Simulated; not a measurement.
Planning a GW calculation on GaS (P6_3/mmc).

It takes space group P6_3/mmc (No. 194, hexagonal). Conventional cell: a = 3.585 Å, b = 3.585 Å, c = 15.500 Å, α = 90.00°, β = 90.00°, γ = 120.00°. Ga has 3 S at 2.34 Å and 1 Ga at 2.48 Å nearest. Nearest to S lie 3 Ga at 2.34 Å. Farther neighbours and most contacts between anions are not listed.

```
Ga S
1.0
     3.58500    0.00000    0.00000
    -1.79250    3.10470    0.00000
     0.00000    0.00000   15.50000
Ga S
4 4
Direct
  0.33333 0.66667 0.17000
  0.66667 0.33333 0.67000
  0.33333 0.66667 0.33000
  0.66667 0.33333 0.83000
  0.33333 0.66667 0.60000
  0.66667 0.33333 0.10000
  0.33333 0.66667 0.90000
  0.66667 0.33333 0.40000
```

The cell and positions come from the Crystallography Open Database and are kept as given unless a step says otherwise. PAW set soft_2, made with PBE.

Runs so far (start PBE, default PAW files, 6×6×2 mesh). Times are wall times on 1 × NVIDIA H100 80GB HBM3 (shared by 3 runs) with 3 threads of AMD EPYC 7R13 (Zen 3), shared host, good to a factor of about two.

```
bands summed  cutoff (eV)  gap on the mesh (eV)  time
         248           66                 2.243  16 s
         632          132                 2.393  39 s
```

What should the next rung give, with 1316 bands and screening to 220 eV, and where is the limit?

The error falls about as one over the bands when the cutoff rises with them. A line through the two highest rungs given predicts 2.443 eV; the run gave 2.458 eV, close to it. The two highest rungs put the limit near 2.519 eV, the pair below near 2.490 eV; their difference is a rough measure of what is unsettled in bands and cutoff; the mesh is a separate error.

Gaps are over the mesh's points; an edge off the mesh would be missed. Limits: not at the basis limit; no spin-orbit coupling.

[Paths, hosts, dates, memory and timing lines, banners, echoed tables and standing remarks are left out of the program output.]

[Logs are printed without paths, hosts, clocks, repeated set-up lines and the standing remarks that a program may print on its own settings, such as how far it seeks lower states.]

[Runs of the session that timed out or met a known fault of the program may be left out.]

[Cells called generated may have been cut or substituted from an entry of the Crystallography Open Database or the Materials Project.]

[Hosts, paths, dates, database ids (printed as entryN), source tags and the programs' standing remarks are cut or masked in the printed files.]
